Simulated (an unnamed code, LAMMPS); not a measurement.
**What do other settings change for Cd23Hg13Se20S16 with crystalline order left by the classical run (72 atoms)?**

Density of this cell: 6.20 g/cm³. The cell holds 72 atoms: 23 Cd, 13 Hg, 20 Se and 16 S. Its edges and angles: a = 12.494 Å, b = 12.494 Å, c = 12.494 Å, α = 90.0°, β = 90.0°, γ = 90.0°. 72 atoms (23 Cd, 13 Hg, 20 Se, 16 S) placed at random at 6.2 g/cm³, melted at 2500 K for 10 ps at fixed volume with the Stillinger-Weber II-VI potential (Zhou et al., Phys. Rev. B 88, 085309 (2013)). Quenched from 2500 K to 500 K at 5 K/ps and fixed volume, held 5 ps, then minimised at fixed cell.

Geometry: as in the input.

Reference run: Kohn-Sham DFT, PBE, PAW (set soft_2, large core), plane waves (unnamed code), cutoff 420 eV, Γ point, gaussian smearing of 0.025 eV.

| Item | Value |
| --- | --- |
| r.m.s. force component | 0.07585 eV/Å |
| pressure | 2.599 GPa |
| gap (highest filled to lowest empty level) | 0.0828 eV |
| SCF cycles | 14 |
| time | 28 s on 4 threads of INTEL XEON PLATINUM 8581C at 2.10GHz (Emerald Rapids), shared host |

**Question.** The same geometry is run again with each of these changes. How far do the results move, and how long does each run take?
- functional r2SCAN (small core, 500 eV)
- small-core PAW
- support functions medium
- functional BLYP

Each row is set against the plane-wave reference (Kohn-Sham DFT, PBE, PAW (set soft_2, large core), plane waves; r.m.s. force component 0.0759 eV/Å). Energies are set beside the reference only for runs with its functional, potentials and electron count. Times are for 4 threads of INTEL XEON PLATINUM 8581C at 2.10GHz (Emerald Rapids), shared host. The reference's time includes ELF and grids, which some other runs skip.

```csv
run,"Δ force, r.m.s. (meV/Å)",share of r.m.s. force (%),Δ energy (meV/atom),Δ pressure (GPa),Δ gap (eV),cycles,time,host memory (GiB)
reference,-,-,-,-,-,14,28 s,3.0
"functional r2SCAN (small core, 500 eV)",6.98,9.20,-,-1.56,0.385,9,57 s,6.3
small-core PAW,0.844,1.11,-,0.0017,-0.0044,8,26 s,3.6
support functions medium,0.663,0.874,-1.59,0.0102,0.0018,14,2.1 min,3.6
functional BLYP,29.2,38.5,-,3.31,-,23,33 s,3.0
```

Among the changes of functional, dispersion, potentials or spin set against this reference that can be judged, functional BLYP moves the forces most, by 29 meV/Å r.m.s. (39 %). Left aside here: functional r2SCAN (small core, 500 eV) (7.0 meV/Å). The setting support functions medium changes forces by 0.66 meV/Å r.m.s. At 72 atoms the run with support functions medium takes roughly 4.5 times the time of plane waves (whose run also made extra analyses, so the like-for-like ratio is larger), in 14 SCF cycles against 14. Differences between support functions and plane waves include what basis error the plane-wave run still has. 

[Logs are printed without paths, hosts, clocks, repeated set-up lines and the standing remarks that a program may print on its own settings, such as how far it seeks lower states.]

[Hosts, paths, dates, database ids (printed as entryN), source tags and the programs' standing remarks are cut or masked in the printed files.]
